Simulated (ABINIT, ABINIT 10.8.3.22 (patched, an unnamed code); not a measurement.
## A GW chain in ABINIT: Ca2Si (Fm-3m)

Aim: the G0W0 gap of Ca2Si (Fm-3m) on LDA, step by step.

Program: ABINIT 10.8.3.22 (patched build). Level of theory: LDA and many-body steps on it, plane waves. Results are calculated unless marked as measured.

### Step 1. Set-up

The structure is cubic, space group Fm-3m (No. 225). Conventional cell: a = 7.170 Å, b = 7.170 Å, c = 7.170 Å, α = 90.00°, β = 90.00°, γ = 90.00°. Ca has 4 Si at 3.10 Å nearest. Si has 8 Ca at 3.10 Å nearest. Farther neighbours are not listed.

The cell and positions are those that the Materials Project relaxed with its own functionals (PBE, PBE+U or r2SCAN), kept fixed.

### Step 2. Ground state

This step: ABINIT 10.8.3.22 (patched build); DFT, LDA, plane waves, norm-conserving pseudopotentials.

The ground-state density comes first.

Input file run.abi:

```
acell 3*1.0 Angstrom
rprim 
  -0.000000000000 3.585232820000 3.585232820000
  3.585232820000 -0.000000000000 3.585232820000
  3.585232820000 3.585232820000 -0.000000000000
ntypat 2
znucl 20 14
natom 3
typat 1 1 2
xred 
  0.750000000000 0.750000000000 0.750000000000
  0.250000000000 0.250000000000 0.250000000000
  0.000000000000 0.000000000000 0.000000000000
pp_dirpath "pseudos"
pseudos "Ca.upf, Si.upf"
ecut 30
ngkpt 6 6 6
nshiftk 1
shiftk 0 0 0
kptopt 1
chksymbreak 0
nband 17
occopt 1
tolvrs 1e-10
nstep 60
prtwf 0
optforces 0
optstress 0
indata_prefix "in"
outdata_prefix "out"
tmpdata_prefix "tmp"
```

Run with:

```sh
$ abinit run.abi > log
```

Numbers of over 12 decimals in the logs are rounded to 6 here.

Output:

```text
.Version 10.8.3.22 of ABINIT. v10.8.2 released Aug 2026.

 Symmetries : space group Fm -3 m (#225); Bravais cF (face-center cubic)
================================================================================
 Values of the parameters that define the memory need of the present run
     intxc =       0    ionmov =       0      iscf =       7    lmnmax =       6
     lnmax =       6     mgfft =      48  mpssoang =       3    mqgrid =    3001
     natom =       3  nloc_mem =       1    nspden =       1   nspinor =       1
    nsppol =       1      nsym =      48    n1xccc =    2501    ntypat =       2
    occopt =       1   xclevel =       1
-    mband =          17        mffmem =           1         mkmem =          16
       mpw =        4897          nfft =      110592          nkpt =          16
================================================================================
  Rough estimation (10% accuracy) of disk space for files :
================================================================================

--------------------------------------------------------------------------------
------------- Echo of variables that govern the present computation ------------
--------------------------------------------------------------------------------
 -outvars: echo values of preprocessed input variables --------
            acell      1.8897261259E+00  1.8897261259E+00  1.8897261259E+00 Bohr

      chksymbreak           0
             ecut      3.00000000E+01 Hartree
-          fftalg         112

              ixc       -1012
              kpt      0.00000000E+00  0.00000000E+00  0.00000000E+00
                       1.66666667E-01  0.00000000E+00  0.00000000E+00
                       3.33333333E-01  0.00000000E+00  0.00000000E+00
                       5.00000000E-01  0.00000000E+00  0.00000000E+00
                       1.66666667E-01  1.66666667E-01  0.00000000E+00
                       3.33333333E-01  1.66666667E-01  0.00000000E+00
                       5.00000000E-01  1.66666667E-01  0.00000000E+00
                      -3.33333333E-01  1.66666667E-01  0.00000000E+00
                      -1.66666667E-01  1.66666667E-01  0.00000000E+00
   [... 5 further rows ...]
                      -3.33333333E-01  3.33333333E-01  1.66666667E-01
                      -3.33333333E-01  5.00000000E-01  1.66666667E-01
         kptrlatt        6    0    0      0    6    0      0    0    6
          kptrlen      5.74886988E+01
P           mkmem          16
            natom           3
            nband          17
            ngfft          48      48      48
             nkpt          16
            nstep          60
             nsym          48
           ntypat           2
              occ      2.000000  2.000000  2.000000  2.000000  2.000000  2.000000
                       2.000000  2.000000  2.000000  2.000000  2.000000  2.000000
                       0.000000  0.000000  0.000000  0.000000  0.000000
        optforces           0
        optstress           0
            prtwf           0
            rprim     -0.0000000000E+00  3.5852328200E+00  3.5852328200E+00
[...]
spgroup         225

           tolvrs      1.00000000E-10

             xred      7.5000000000E-01  7.5000000000E-01  7.5000000000E-01
[...]
znucl       20.00000   14.00000

================================================================================

 chkinp: Checking input parameters for consistency.

================================================================================
== DATASET  1 ==================================================================
-   mpi_nproc: 1, omp_nthreads: -1 (-1 if OMP is not activated)

--- !DatasetInfo
iteration_state: {dtset: 1, }
dimensions: {natom: 3, nkpt: 16, mband: 17, nsppol: 1, nspinor: 1, nspden: 1, mpw: 4897, }
cutoff_energies: {ecut:  30.0, pawecutdg:  -1.0, }
electrons: {nelect:   2.40000000E+01, charge:   0.00000000E+00, occopt:   1.00000000E+00, tsmear:   1.00000000E-02, }

 Real(R)+Recip(G) space primitive vectors, cartesian coordinates (Bohr,Bohr^-1):
 R(1)=  0.0000000  6.7751081  6.7751081  G(1)= -0.0737996  0.0737996  0.0737996
 R(2)=  6.7751081  0.0000000  6.7751081  G(2)=  0.0737996 -0.0737996  0.0737996
 R(3)=  6.7751081  6.7751081  0.0000000  G(3)=  0.0737996  0.0737996 -0.0737996
 Unit cell volume ucvol=  6.2198325E+02 bohr^3
 Angles (23,13,12)=  6.00000000E+01  6.00000000E+01  6.00000000E+01 degrees

 getcut: wavevector=  0.0000  0.0000  0.0000  ngfft=  48  48  48
         ecut(hartree)=     30.000   => boxcut(ratio)=   2.03182

--- Pseudopotential description ------------------------------------------------
- Ca Generated using ONCVPSP code by D. R. Hamann
- 20.00000  10.00000  180309                  znucl, zion, pspdat
12 -1012 2 -1 1724                            pspcod,pspxc,lmax,lloc,mmax
     nproj     2     2     2
  pspatm : epsatm=   12.51424511
         --- l  ekb(1:nproj) -->
[...]
pspatm: atomic psp has been read  and splines computed

- Si Generated using ONCVPSP code by D. R. Hamann
- 14.00000   4.00000  180309                  znucl, zion, pspdat
12 -1012 2 -1 1510                            pspcod,pspxc,lmax,lloc,mmax
     nproj     2     2     2
  pspatm : epsatm=    6.67003958
         --- l  ekb(1:nproj) -->
[...]
pspatm: atomic psp has been read  and splines computed

   7.60764715E+02                                ecore*ucvol(ha*bohr**3)
--------------------------------------------------------------------------------

_setup2: Arith. and geom. avg. npw (full set) are    4883.005    4882.995

================================================================================

--- !BeginCycle
iteration_state: {dtset: 1, }
solver: {iscf: 7, nstep: 60, nline: 4, wfoptalg: 0, }
tolerances: {tolvrs: 1.00E-10, }

     iter   Etot(hartree)      deltaE(h)  residm     vres2
 ETOT  1  -81.560203543885    -8.156E+01 6.924E-02 3.822E+02
 ETOT  2  -81.655795786938    -9.559E-02 7.989E-03 5.503E+01
 ETOT  3  -81.661984182303    -6.188E-03 4.688E-03 2.548E+00
 ETOT  4  -81.662227570581    -2.434E-04 3.429E-03 4.089E-01
 ETOT  5  -81.662276610822    -4.904E-05 2.250E-03 8.754E-03
 ETOT  6  -81.662277758900    -1.148E-06 1.707E-03 1.424E-03
 ETOT  7  -81.662277996328    -2.374E-07 9.262E-04 7.380E-05
 ETOT  8  -81.662278012123    -1.579E-08 6.504E-04 4.259E-07
 ETOT  9  -81.662278012800    -6.774E-10 3.454E-04 9.256E-07
 ETOT 10  -81.662278013030    -2.300E-10 2.419E-04 7.607E-08
 ETOT 11  -81.662278013054    -2.392E-11 1.302E-04 1.315E-10
 ETOT 12  -81.662278013054     1.279E-13 9.362E-05 5.384E-10
 ETOT 13  -81.662278013056    -2.075E-12 7.937E-05 6.830E-11

 At SCF step   13       vres2   =  6.83E-11 < tolvrs=  1.00E-10 =>converged.

--- !ResultsGS
iteration_state: {dtset: 1, }
comment   : Summary of ground state results
lattice_vectors:
- [ -0.0000000,   6.7751081,   6.7751081, ]
- [  6.7751081,  -0.0000000,   6.7751081, ]
- [  6.7751081,   6.7751081,  -0.0000000, ]
lattice_lengths: [   9.58145,    9.58145,    9.58145, ]
lattice_angles: [ 60.000,  60.000,  60.000, ] # degrees, (23, 13, 12)
lattice_volume:   6.2198325E+02
convergence: {deltae: -2.075E-12, res2:  6.830E-11, residm:  7.937E-05, diffor:  0.000E+00, }
etotal    :  -8.16622780E+01
entropy   :   0.00000000E+00
fermie    :   1.30251927E-01
cartesian_stress_tensor: null
pressure_GPa: null
xred      :
- [  7.5000E-01,   7.5000E-01,   7.5000E-01, Ca]
- [  2.5000E-01,   2.5000E-01,   2.5000E-01, Ca]
- [  0.0000E+00,   0.0000E+00,   0.0000E+00, Si]
cartesian_forces: null
force_length_stats: {min: null, max: null, mean: null, }

 Integrated electronic density in atomic spheres:
 ------------------------------------------------
 Atom  Sphere_radius  Integrated_density
[...]
2        2.00000          7.58369198
    3        2.00000          1.69635821
================================================================================

 ----iterations are completed or convergence reached----

 Mean square residual over all n,k,spin=   21.714E-07; max=  79.366E-06
 reduced coordinates (array xred) for    3 atoms
       0.750000000000      0.750000000000      0.750000000000
       0.250000000000      0.250000000000      0.250000000000
       0.000000000000      0.000000000000      0.000000000000
 rms dE/dt=  0.0000E+00; max dE/dt=  0.0000E+00; dE/dt below (all hartree)
    1       0.000000000000      0.000000000000      0.000000000000
    2       0.000000000000      0.000000000000      0.000000000000
    3       0.000000000000      0.000000000000      0.000000000000

 cartesian coordinates (angstrom) at end:
    1      5.377849     5.377849     5.377849
    2      1.792616     1.792616     1.792616
    3      0.000000     0.000000     0.000000
 length scales=  1.889726125908  1.889726125908  1.889726125908 bohr
              =  1.000000000000  1.000000000000  1.000000000000 angstroms
 prteigrs : about to open file out_EIG
 Fermi (or HOMO) energy (hartree) =   0.13025   Average Vxc (hartree)=  -0.31767
 Eigenvalues (hartree) for nkpt=  16  k points:
 kpt#   1, nband= 17, wtk=  0.00463, kpt=  0.0000  0.0000  0.0000 (reduced coord)
  -1.34981   -1.34813   -0.66273   -0.66273   -0.66273   -0.65752   -0.65752   -0.65752
  -0.11000    0.11578    0.11578    0.11578    0.19062    0.19503    0.19503    0.30524
   0.30524
 prteigrs : prtvol=0 or 1, do not print more k-points.

--- !EnergyTerms
iteration_state     : {dtset: 1, }
comment             : Components of total free energy in Hartree
kinetic             :  2.79765438567178E+01
hartree             :  2.00596344443679E+01
xc                  : -1.60320361032028E+01
Ewald energy        : -4.93197494064318E+01
psp_core            :  1.22312733956144E+00
local_psp           : -7.25087808767434E+01
non_local_psp       :  6.93898273267469E+00
total_energy        : -8.16622780130561E+01
total_energy_eV     : -2.22214378873995E+03
band_energy         : -1.28724108294750E+01

== END DATASET(S) ==============================================================
================================================================================

 -outvars: echo values of variables after computation  --------
           etotal     -8.1662278013E+01
            nband          17
             nkpt          16
          spgroup         225
 [... the other variables as echoed above ...]

 Calculation completed.
```

Elapsed: 47 s, on 1 MPI rank of Arm Neoverse V2, shared host; peak memory 0.1 GiB.

Numbers from this step:

| Property | Result |
| --- | --- |
| total energy | -2222.1438 eV |
| gap | 0.5089 eV |
| k of the valence top | 0.5, 0.5, 0 |
| k of the conduction bottom | 0.5, 0.5, 0 |
| least direct gap | 0.5089 eV |

The gap is direct, at (0.500, 0.500, 0.000).

### Step 3. Empty states on the mesh, 2×2×2 mesh, 61 bands

The sums over transitions need many empty states on a uniform mesh; this step solves for them.

run.abi: that of step 2 with these lines changed.

```diff
@@ -16,3 +16,3 @@
 ecut 30
-ngkpt 6 6 6
+ngkpt 2 2 2
 nshiftk 1
@@ -21,9 +21,10 @@
 chksymbreak 0
-nband 17
-occopt 1
-tolvrs 1e-10
+iscf -2
+irdden 1
+istwfk *1
+nband 61
+nbdbuf 4
+tolwfr 1e-09
 nstep 60
-prtwf 0
-optforces 0
-optstress 0
+prtvol 0
 indata_prefix "in"
```

Run with:

```sh
$ abinit run.abi > log
```

Output:

```text
.Version 10.8.3.22 of ABINIT. v10.8.2 released Aug 2026.

 Symmetries : space group Fm -3 m (#225); Bravais cF (face-center cubic)
[... echo of the input left out ...]
== DATASET  1 ==================================================================
-   mpi_nproc: 1, omp_nthreads: -1 (-1 if OMP is not activated)

--- !DatasetInfo
iteration_state: {dtset: 1, }
dimensions: {natom: 3, nkpt: 3, mband: 61, nsppol: 1, nspinor: 1, nspden: 1, mpw: 4910, }
cutoff_energies: {ecut:  30.0, pawecutdg:  -1.0, }
electrons: {nelect:   2.40000000E+01, charge:   0.00000000E+00, occopt:   1.00000000E+00, tsmear:   1.00000000E-02, }

 Real(R)+Recip(G) space primitive vectors, cartesian coordinates (Bohr,Bohr^-1):
 R(1)=  0.0000000  6.7751081  6.7751081  G(1)= -0.0737996  0.0737996  0.0737996
 R(2)=  6.7751081  0.0000000  6.7751081  G(2)=  0.0737996 -0.0737996  0.0737996
 R(3)=  6.7751081  6.7751081  0.0000000  G(3)=  0.0737996  0.0737996 -0.0737996
 Unit cell volume ucvol=  6.2198325E+02 bohr^3
 Angles (23,13,12)=  6.00000000E+01  6.00000000E+01  6.00000000E+01 degrees

 getcut: wavevector=  0.0000  0.0000  0.0000  ngfft=  48  48  48
         ecut(hartree)=     30.000   => boxcut(ratio)=   2.03182

--- Pseudopotential description ------------------------------------------------
- Ca Generated using ONCVPSP code by D. R. Hamann
- 20.00000  10.00000  180309                  znucl, zion, pspdat
12 -1012 2 -1 1724                            pspcod,pspxc,lmax,lloc,mmax
     nproj     2     2     2
  pspatm : epsatm=   12.51424511
         --- l  ekb(1:nproj) -->
             0   10.026170    0.975458
             1    2.942990    0.445396
             2   -3.490458   -1.115963
 pspatm: atomic psp has been read  and splines computed

- Si Generated using ONCVPSP code by D. R. Hamann
- 14.00000   4.00000  180309                  znucl, zion, pspdat
12 -1012 2 -1 1510                            pspcod,pspxc,lmax,lloc,mmax
     nproj     2     2     2
  pspatm : epsatm=    6.67003958
         --- l  ekb(1:nproj) -->
[...]
pspatm: atomic psp has been read  and splines computed

--------------------------------------------------------------------------------

================================================================================
 prteigrs : about to open file out_EIG
 Non-SCF case, kpt    1 (  0.00000  0.00000  0.00000), residuals and eigenvalues=
  3.65E-10  2.41E-10  1.97E-10  4.84E-10  8.73E-10  1.18E-10  2.02E-10  2.45E-10
  4.45E-10  8.31E-11  1.88E-10  5.17E-10  5.03E-10  2.26E-10  9.83E-10  1.24E-10
  3.08E-10  4.03E-10  2.27E-10  3.30E-10  8.64E-10  2.22E-10  4.10E-10  5.79E-10
[...]
8.49E-10  8.04E-10  7.74E-10  9.84E-10  8.50E-09
 -1.3498E+00 -1.3481E+00 -6.6273E-01 -6.6273E-01 -6.6273E-01 -6.5752E-01
 -6.5752E-01 -6.5752E-01 -1.1000E-01  1.1578E-01  1.1578E-01  1.1578E-01
  1.9062E-01  1.9503E-01  1.9503E-01  3.0524E-01  3.0524E-01  3.0524E-01
[...]
1.0319E+00  1.0581E+00  1.0581E+00  1.0581E+00  1.0744E+00  1.0744E+00
  1.0744E+00  1.0837E+00  1.0884E+00  1.0951E+00  1.0951E+00  1.0951E+00
  1.1328E+00
 prteigrs : prtvol=0 or 1, do not print more k-points.

--- !ResultsGS
iteration_state: {dtset: 1, }
comment   : Summary of ground state results
lattice_vectors:
- [ -0.0000000,   6.7751081,   6.7751081, ]
- [  6.7751081,  -0.0000000,   6.7751081, ]
- [  6.7751081,   6.7751081,  -0.0000000, ]
lattice_lengths: [   9.58145,    9.58145,    9.58145, ]
lattice_angles: [ 60.000,  60.000,  60.000, ] # degrees, (23, 13, 12)
lattice_volume:   6.2198325E+02
convergence: {deltae:  0.000E+00, res2:  0.000E+00, residm:  9.983E-10, diffor:  0.000E+00, }
etotal    :  -8.16622780E+01
entropy   :   0.00000000E+00
fermie    :   1.30251927E-01
cartesian_stress_tensor: null
pressure_GPa: null
xred      :
- [  7.5000E-01,   7.5000E-01,   7.5000E-01, Ca]
- [  2.5000E-01,   2.5000E-01,   2.5000E-01, Ca]
- [  0.0000E+00,   0.0000E+00,   0.0000E+00, Si]
cartesian_forces: null
force_length_stats: {min: null, max: null, mean: null, }

 Integrated electronic density in atomic spheres:
 ------------------------------------------------
 Atom  Sphere_radius  Integrated_density
[...]
================================================================================

 ----iterations are completed or convergence reached----

 Mean square residual over all n,k,spin=   50.561E-11; max=  99.834E-11
 reduced coordinates (array xred) for    3 atoms
[...]
0.250000000000      0.250000000000      0.250000000000
       0.000000000000      0.000000000000      0.000000000000

 cartesian coordinates (angstrom) at end:
    1      5.377849     5.377849     5.377849
    2      1.792616     1.792616     1.792616
    3      0.000000     0.000000     0.000000
 length scales=  1.889726125908  1.889726125908  1.889726125908 bohr
              =  1.000000000000  1.000000000000  1.000000000000 angstroms
 prteigrs : about to open file out_EIG
 Eigenvalues (hartree) for nkpt=   3  k points:
 kpt#   1, nband= 61, wtk=  0.12500, kpt=  0.0000  0.0000  0.0000 (reduced coord)
[...]
0.80851    0.80851    0.86348    0.86348    0.99805    0.99805    1.03191    1.03191
   1.03191    1.05811    1.05811    1.05811    1.07439    1.07439    1.07439    1.08368
   1.08840    1.09514    1.09514    1.09514    1.13280
 prteigrs : prtvol=0 or 1, do not print more k-points.

== END DATASET(S) ==============================================================
================================================================================

 -outvars: echo values of variables after computation  --------
            nband          61
             nkpt           3
          spgroup         225
 [... the other variables as echoed above ...]

 Calculation completed.
```

Run time: 20 s. Hardware: 1 MPI rank; peak memory 0.08 GiB.

This step gave:

```
gap                                                           : 0.5089 eV
k of the valence top                                          : 0.5, 0.5, 0
k of the conduction bottom                                    : 0.5, 0.5, 0
least direct gap                                              : 0.5089 eV
k points computed                                             : 3
lowest point of the top converged band, above the valence top : 26.07 eV
```

On this mesh the gap is 0.509 eV.

(Continued in part 2 of 2.)

[Paths, hosts, dates, memory and timing lines, banners, echoed tables and standing remarks are left out of the program output.]

[Logs are printed without paths, hosts, clocks, repeated set-up lines and the standing remarks that a program may print on its own settings, such as how far it seeks lower states.]

[Runs of the session that timed out or met a known fault of the program may be left out.]

[Hosts, paths, dates, database ids (printed as entryN), source tags and the programs' standing remarks are cut or masked in the printed files.]

[G0W0 gaps are taken among the corrected bands and points alone; a level outside them can change the order at an edge.]

[Where the unnamed code stands beside ABINIT at settings called matched, ABINIT's density can come from a denser mesh and the files from another edition; pairs whose starting gaps differed by over 0.03 eV were left out, so agreement reads better than it is.]
